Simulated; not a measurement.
# Preparing MgSc2S4 (Fd-3m) as a host crystal, part 3 of 3

Before any defect goes in: MgSc2S4 (Fd-3m) at rest, and how it screens a charge.

Plane-wave PAW DFT, PBEsol; relaxation of the host's cell and atoms (the session's first sound run).

So far, mean electronic dielectric tensor: step 3 (dielectric tensors of the host) 6.61.

## Step 7: Defect free supercell relaxed from displaced atoms

This step: plane-wave PAW DFT, PBEsol; relaxation of the defect-free supercell from random displacements, a test of the host's stability.

Input file pristine.rattled/input.yaml:

```yaml
crystal:
  lattice:
    - [10.5807130825, 0.0, 0.0]
    - [0.0, 10.5807130825, 0.0]
    - [0.0, 0.0, 10.5807130825]
  atoms:
    - { symbol: Mg, position: [0.0, 0.0, 0.0] }
    - { symbol: Mg, position: [0.0, 0.5, 0.5] }
    - { symbol: Mg, position: [0.5, 0.0, 0.5] }
    - { symbol: Mg, position: [0.5, 0.5, 0.0] }
    - { symbol: Mg, position: [0.25, 0.25, 0.25] }
    - { symbol: Mg, position: [0.25, 0.75, 0.75] }
    - { symbol: Mg, position: [0.75, 0.25, 0.75] }
    - { symbol: Mg, position: [0.75, 0.75, 0.25] }
    - { symbol: Sc, position: [0.125, 0.125, 0.625] }
    - { symbol: Sc, position: [0.125, 0.625, 0.125] }
    - { symbol: Sc, position: [0.625, 0.125, 0.125] }
    - { symbol: Sc, position: [0.625, 0.625, 0.625] }
    - { symbol: Sc, position: [0.375, 0.375, 0.625] }
    - { symbol: Sc, position: [0.375, 0.875, 0.125] }
    - { symbol: Sc, position: [0.875, 0.375, 0.125] }
    - { symbol: Sc, position: [0.875, 0.875, 0.625] }
    - { symbol: Sc, position: [0.375, 0.125, 0.875] }
    - { symbol: Sc, position: [0.375, 0.625, 0.375] }
    - { symbol: Sc, position: [0.875, 0.125, 0.375] }
    - { symbol: Sc, position: [0.875, 0.625, 0.875] }
    - { symbol: Sc, position: [0.125, 0.375, 0.875] }
    - { symbol: Sc, position: [0.125, 0.875, 0.375] }
    - { symbol: Sc, position: [0.625, 0.375, 0.375] }
    - { symbol: Sc, position: [0.625, 0.875, 0.875] }
    - { symbol: S, position: [0.3830827843, 0.1169172157, 0.1169172157] }
    - { symbol: S, position: [0.3830827843, 0.6169172157, 0.6169172157] }
    - { symbol: S, position: [0.8830827843, 0.1169172157, 0.6169172157] }
    - { symbol: S, position: [0.8830827843, 0.6169172157, 0.1169172157] }
    - { symbol: S, position: [0.3669172157, 0.3669172157, 0.8669172157] }
    - { symbol: S, position: [0.3669172157, 0.8669172157, 0.3669172157] }
    - { symbol: S, position: [0.8669172157, 0.3669172157, 0.3669172157] }
    - { symbol: S, position: [0.8669172157, 0.8669172157, 0.8669172157] }
    - { symbol: S, position: [0.3669172157, 0.1330827843, 0.6330827843] }
    - { symbol: S, position: [0.3669172157, 0.6330827843, 0.1330827843] }
    - { symbol: S, position: [0.8669172157, 0.1330827843, 0.1330827843] }
    - { symbol: S, position: [0.8669172157, 0.6330827843, 0.6330827843] }
    - { symbol: S, position: [0.1169172157, 0.1169172157, 0.3830827843] }
    - { symbol: S, position: [0.1169172157, 0.6169172157, 0.8830827843] }
    - { symbol: S, position: [0.6169172157, 0.1169172157, 0.8830827843] }
    - { symbol: S, position: [0.6169172157, 0.6169172157, 0.3830827843] }
    - { symbol: S, position: [0.3830827843, 0.3830827843, 0.3830827843] }
    - { symbol: S, position: [0.3830827843, 0.8830827843, 0.8830827843] }
    - { symbol: S, position: [0.8830827843, 0.3830827843, 0.8830827843] }
    - { symbol: S, position: [0.8830827843, 0.8830827843, 0.3830827843] }
    - { symbol: S, position: [0.1330827843, 0.3669172157, 0.6330827843] }
    - { symbol: S, position: [0.1330827843, 0.8669172157, 0.1330827843] }
    - { symbol: S, position: [0.6330827843, 0.3669172157, 0.1330827843] }
    - { symbol: S, position: [0.6330827843, 0.8669172157, 0.6330827843] }
    - { symbol: S, position: [0.1330827843, 0.1330827843, 0.8669172157] }
    - { symbol: S, position: [0.1330827843, 0.6330827843, 0.3669172157] }
    - { symbol: S, position: [0.6330827843, 0.1330827843, 0.3669172157] }
    - { symbol: S, position: [0.6330827843, 0.6330827843, 0.8669172157] }
    - { symbol: S, position: [0.1169172157, 0.3830827843, 0.1169172157] }
    - { symbol: S, position: [0.1169172157, 0.8830827843, 0.6169172157] }
    - { symbol: S, position: [0.6169172157, 0.3830827843, 0.6169172157] }
    - { symbol: S, position: [0.6169172157, 0.8830827843, 0.1169172157] }
basis:
  ecutwfc: 420
  xc_grid: 2
hamiltonian:
  xc: pbesol
kpoints:
  mp_grid: { grid: [1, 1, 1], shift: [0.25, 0.25, 0.25] }
scf:
  occupations: { method: fermi_dirac, width: 0.01 }
  max_iter: 80
output:
  forces: true
relax:
  f_tol: 0.01
  max_steps: 120
  random_displacement: { amplitude: 0.08, seed: 3949 }
checkpoint:
  write: "../pristine.rattled.run"
  compress: false
  write_wavefunctions: false
  write_every: 100000
```

Command:

```
$ dft run input.yaml --threads 4 --pin off --max-ram 7536MiB --backend cpu --events-out ev --progress --plain --runs-dir out
```

Numbers of over 12 decimals in the logs are rounded to 6 here.

Log:

```text
[...]
Crystal: 56 atoms, lattice volume = 1184.527 Å³
Basis set: ecut = 420 eV, 23031 PW (Γ), exchange–correlation on 144×144×144 points (8 copies of the dense FFT grid, shifted against one another)
Bands: 280, of which v1, the nominal top of the filled ones, is band 224 counted from 1 (223 counted from 0)
Symmetry: 1 space group operations
k-points: 1
[...]
SCF iter   1: F=—  HF=-77495.991714 eV  |F-HF|=—  |Δ(HF+E_count)|=         —  Δρ=4.61e-3  dr2=4.26e-1  ethr=1.77e-3  ⟨swp⟩=6.0  Hψ=1124  notcnv=0  defer=8
[...]
SCF iter   7: F=-77495.878840 eV  HF=-77495.878839 eV  |F-HF|=3.05e-7  |Δ(HF+E_count)|=   3.30e-6  Δρ=6.98e-6  dr2=9.66e-7  ethr=5.58e-10  ⟨swp⟩=2.0  Hψ=904  notcnv=0
SCF 1 converged in 7 iterations: F = -77495.878840 eV  dr2 = 9.66e-7
[...]
relax step   1: F+E_penalty+E_count = -77495.87883955 eV  Δ(F+E_penalty+E_count) = +0.000e0 eV  max|allowed force component| = 1.140e0 eV/Å  Δτ_max = 0.0000 Å  (7 SCF iters, dr2 threshold 2.50e-6 eV, accepted)
[...]
relax step   2: F+E_penalty+E_count = -77496.91421297 eV  Δ(F+E_penalty+E_count) = -1.035e0 eV  max|allowed force component| = 4.231e-1 eV/Å  Δτ_max = 0.1327 Å  (6 SCF iters, dr2 threshold 8.13e-5 eV, accepted)
relax step   3: F+E_penalty+E_count = -77497.12898084 eV  Δ(F+E_penalty+E_count) = -2.148e-1 eV  max|allowed force component| = 1.055e-2 eV/Å  Δτ_max = 0.1222 Å  (6 SCF iters, dr2 threshold 1.12e-5 eV, accepted)
relax step   4: F+E_penalty+E_count = -77497.12898184 eV  Δ(F+E_penalty+E_count) = -1.000e-6 eV  max|allowed force component| = 1.085e-2 eV/Å  Δτ_max = 0.0000 Å  (4 SCF iters, accepted)
SCF iter   1: F=—  HF=-77497.129904 eV  |F-HF|=—  |Δ(HF+E_count)|=         —  Δρ=2.56e-4  dr2=5.04e-4  ethr=2.38e-6  ⟨swp⟩=3.0  Hψ=470  notcnv=0  defer=50
[...]
SCF iter   6: F=-77497.129445 eV  HF=-77497.129445 eV  |F-HF|=3.27e-9  |Δ(HF+E_count)|=   4.53e-8  Δρ=9.59e-7  dr2=1.79e-8  ethr=2.23e-11  ⟨swp⟩=3.0  Hψ=732  notcnv=0
SCF 5 converged in 6 iterations: F = -77497.129445 eV  dr2 = 1.79e-8
relax step   5: F+E_penalty+E_count = -77497.12944462 eV  Δ(F+E_penalty+E_count) = -4.628e-4 eV  max|allowed force component| = 4.148e-3 eV/Å  Δτ_max = 0.0062 Å  (6 SCF iters, accepted)
SCF converged after 6 iterations
Free energy (F): -77497.129445 eV
[...]
Internal energy: -77497.129445 eV  (E = F + TS)
E sigma→0 (E₀):  -77497.129445 eV
Fermi energy:    6.787110 eV
[...]
--- Forces (eV/Å), atoms counted from 1 ---
  atom   1  Mg    -0.00009335    -0.00386653    -0.00325665
  atom   2  Mg     0.00075611    -0.00232785    -0.00137811
  atom   3  Mg     0.00056136    -0.00265988    -0.00295872
  atom   4  Mg     0.00018820    -0.00255747    -0.00234929
  atom   5  Mg    -0.00018712     0.00395929     0.00304655
  atom   6  Mg    -0.00052271     0.00243174     0.00281871
  atom   7  Mg    -0.00017990     0.00279781     0.00211677
  atom   8  Mg    -0.00073766     0.00359459     0.00242463
  atom   9  Sc     0.00027882     0.00002310     0.00029418
  atom  10  Sc     0.00019817     0.00034944    -0.00053304
  atom  11  Sc     0.00019732     0.00037013    -0.00032432
  atom  12  Sc     0.00012217     0.00000321    -0.00055109
  atom  13  Sc    -0.00079571     0.00028650     0.00004641
  atom  14  Sc    -0.00028285     0.00048866    -0.00022053
  atom  15  Sc     0.00021853     0.00026230     0.00043756
  atom  16  Sc    -0.00026784    -0.00027047     0.00043129
  atom  17  Sc     0.00038853    -0.00019451     0.00001410
  atom  18  Sc    -0.00054232     0.00023939     0.00072566
  atom  19  Sc     0.00025695     0.00011653     0.00105933
  atom  20  Sc     0.00030432    -0.00046020    -0.00003490
  atom  21  Sc    -0.00017914    -0.00007208    -0.00061781
  atom  22  Sc     0.00031197    -0.00014725     0.00008662
  atom  23  Sc    -0.00053067    -0.00017669     0.00022604
  atom  24  Sc    -0.00026921     0.00049250    -0.00096971
  atom  25  S      0.00414809    -0.00359723    -0.00316231
  atom  26  S      0.00322196    -0.00141957    -0.00214789
  atom  27  S      0.00359089    -0.00260181    -0.00301942
  atom  28  S      0.00258809    -0.00194261    -0.00202548
  atom  29  S      0.00286728     0.00122679     0.00190175
  atom  30  S      0.00270989     0.00096662     0.00169722
  atom  31  S      0.00324024     0.00076756     0.00108213
  atom  32  S      0.00373157     0.00216158     0.00239183
  atom  33  S     -0.00408646     0.00259182     0.00257328
  atom  34  S     -0.00311344     0.00221943     0.00164806
  atom  35  S     -0.00305851     0.00172483     0.00184312
  atom  36  S     -0.00364842     0.00218196     0.00185751
  atom  37  S     -0.00019797     0.00109334     0.00184452
  atom  38  S     -0.00093949     0.00097243     0.00133814
  atom  39  S     -0.00041273     0.00109573     0.00108290
  atom  40  S      0.00036431     0.00134306     0.00135556
[...]
atom  45  S     -0.00036504    -0.00067748    -0.00083875
  atom  46  S      0.00020361    -0.00037220    -0.00208842
  atom  47  S     -0.00021345    -0.00107904    -0.00214479
  atom  48  S      0.00035997    -0.00125116    -0.00093372
  atom  49  S      0.00067621    -0.00067854    -0.00234727
  atom  50  S     -0.00038601    -0.00055253    -0.00124420
  atom  51  S      0.00092820    -0.00079024    -0.00148103
  atom  52  S     -0.00044874    -0.00172623    -0.00051405
  atom  53  S      0.00049592     0.00090884     0.00291213
  atom  54  S     -0.00015394     0.00088718     0.00033499
  atom  55  S      0.00000054     0.00138760     0.00107308
  atom  56  S      0.00085141     0.00052021     0.00271298
  max |Σ_I F_I| component: 2.96e-5 eV/Å
--- Relaxed structure (5 steps of the walk, 5 accepted, 0 SCFs on fresh bases) ---
  F+E_penalty+E_count = -77497.12944462 eV   max|allowed force component| = 4.148e-3 eV/Å
  atoms:
    - { symbol: Mg, position: [-0.000166, 0.000144, -0.000580] }
    - { symbol: Mg, position: [-0.000189, 0.500111, 0.499358] }
    - { symbol: Mg, position: [0.499813, 0.000110, 0.499402] }
    - { symbol: Mg, position: [0.499838, 0.500127, -0.000633] }
    - { symbol: Mg, position: [0.249790, 0.250073, 0.249340] }
    - { symbol: Mg, position: [0.249856, 0.750078, 0.749315] }
    - { symbol: Mg, position: [0.749809, 0.250063, 0.749366] }
    - { symbol: Mg, position: [0.749837, 0.750061, 0.249325] }
    - { symbol: Sc, position: [0.124813, 0.125108, 0.624356] }
    - { symbol: Sc, position: [0.124834, 0.625070, 0.124374] }
    - { symbol: Sc, position: [0.624785, 0.125094, 0.124383] }
    - { symbol: Sc, position: [0.624841, 0.625098, 0.624370] }
    - { symbol: Sc, position: [0.374855, 0.375078, 0.624337] }
    - { symbol: Sc, position: [0.374801, 0.875096, 0.124365] }
    - { symbol: Sc, position: [0.874806, 0.375095, 0.124317] }
    - { symbol: Sc, position: [0.874820, 0.875122, 0.624362] }
    - { symbol: Sc, position: [0.374799, 0.125121, 0.874373] }
    - { symbol: Sc, position: [0.374854, 0.625095, 0.374349] }
    - { symbol: Sc, position: [0.874803, 0.125100, 0.374347] }
    - { symbol: Sc, position: [0.874853, 0.625140, 0.874352] }
    - { symbol: Sc, position: [0.124827, 0.375121, 0.874326] }
    - { symbol: Sc, position: [0.124818, 0.875082, 0.374382] }
    - { symbol: Sc, position: [0.624839, 0.375102, 0.374359] }
    - { symbol: Sc, position: [0.624814, 0.875104, 0.874376] }
    - { symbol: S, position: [0.382794, 0.117042, 0.116305] }
    - { symbol: S, position: [0.382850, 0.617005, 0.616281] }
    - { symbol: S, position: [0.882818, 0.117048, 0.616290] }
    - { symbol: S, position: [0.882849, 0.617022, 0.116281] }
    - { symbol: S, position: [0.366674, 0.366975, 0.866194] }
    - { symbol: S, position: [0.366665, 0.866962, 0.366218] }
    - { symbol: S, position: [0.866667, 0.366964, 0.366190] }
    - { symbol: S, position: [0.866658, 0.866986, 0.866219] }
    - { symbol: S, position: [0.366819, 0.133158, 0.632440] }
    - { symbol: S, position: [0.366829, 0.633168, 0.132432] }
    - { symbol: S, position: [0.866785, 0.133176, 0.132432] }
    - { symbol: S, position: [0.866844, 0.633189, 0.632431] }
    - { symbol: S, position: [0.116719, 0.116990, 0.382368] }
    - { symbol: S, position: [0.116773, 0.617022, 0.882381] }
    - { symbol: S, position: [0.616719, 0.117010, 0.882404] }
    - { symbol: S, position: [0.616754, 0.617003, 0.382380] }
    - { symbol: S, position: [0.382996, 0.383243, 0.382481] }
    - { symbol: S, position: [0.382961, 0.883268, 0.882508] }
    - { symbol: S, position: [0.882975, 0.383277, 0.882464] }
    - { symbol: S, position: [0.882975, 0.883243, 0.382512] }
    - { symbol: S, position: [0.132933, 0.367076, 0.632420] }
    - { symbol: S, position: [0.132887, 0.867051, 0.132487] }
    - { symbol: S, position: [0.632901, 0.367081, 0.132465] }
    - { symbol: S, position: [0.632903, 0.867078, 0.632465] }
    - { symbol: S, position: [0.132887, 0.133212, 0.866354] }
    - { symbol: S, position: [0.132939, 0.633169, 0.366350] }
    - { symbol: S, position: [0.632886, 0.133191, 0.366357] }
    - { symbol: S, position: [0.632934, 0.633209, 0.866340] }
    - { symbol: S, position: [0.116722, 0.383097, 0.116214] }
    - { symbol: S, position: [0.116735, 0.883132, 0.616289] }
    - { symbol: S, position: [0.616759, 0.383113, 0.616263] }
    - { symbol: S, position: [0.616712, 0.883116, 0.116261] }
```

It took 56 s on 4 threads of Arm Neoverse V1, shared host; peak memory 1.9 GiB.

The steps of the relaxation:

```
step  energy less that of the first step (eV)  largest force component (eV/Å)
   1                                   0.0000                          1.1404
   2                                  -1.0354                          0.4231
   3                                  -1.2501                          0.0106
   4                                  -1.2501                          0.0109
   5                                  -1.2506                          0.0041
```

The relaxation ends 22 meV an atom lower than the displaced start, with a largest force component of 0.0041 eV/Å.

## Step 8: What came out

```
primitive cell vectors, lengths                                      : 7.482, 7.482, 7.482 Å
electronic dielectric constant                                       : 6.61
static dielectric constant                                           : 15.67
gap on the k-mesh of the response run (PBEsol)                       : 1.46 eV
supercell relaxed in its symmetry less the displaced and relaxed one : 0.000 eV
energy an atom at one point at (¼, ¼, ¼) less that on the dense mesh : 0.000 eV
```

**Reading.** Step 7: The energy fell by 1.251 eV from the randomly displaced start; the atoms end within 0.005 Å of the sites as typed, once the mean shift is taken out. The displaced cell ends within 0.01 eV of the symmetric one relaxed in its symmetry, so no lower structure shows in this supercell. The k-mesh can miss the band edges, so this gap is an upper bound at this level. All at zero temperature.

[Logs are printed without paths, hosts, clocks, repeated set-up lines and the standing remarks that a program may print on its own settings, such as how far it seeks lower states.]

[Hosts, paths, dates, database ids (printed as entryN), source tags and the programs' standing remarks are cut or masked in the printed files.]

[Runs of the host that timed out are not shown.]

[For some hosts the program warned that the k-mesh of the response run may be too coarse for force constants and the static dielectric constant; such warnings are not always shown.]
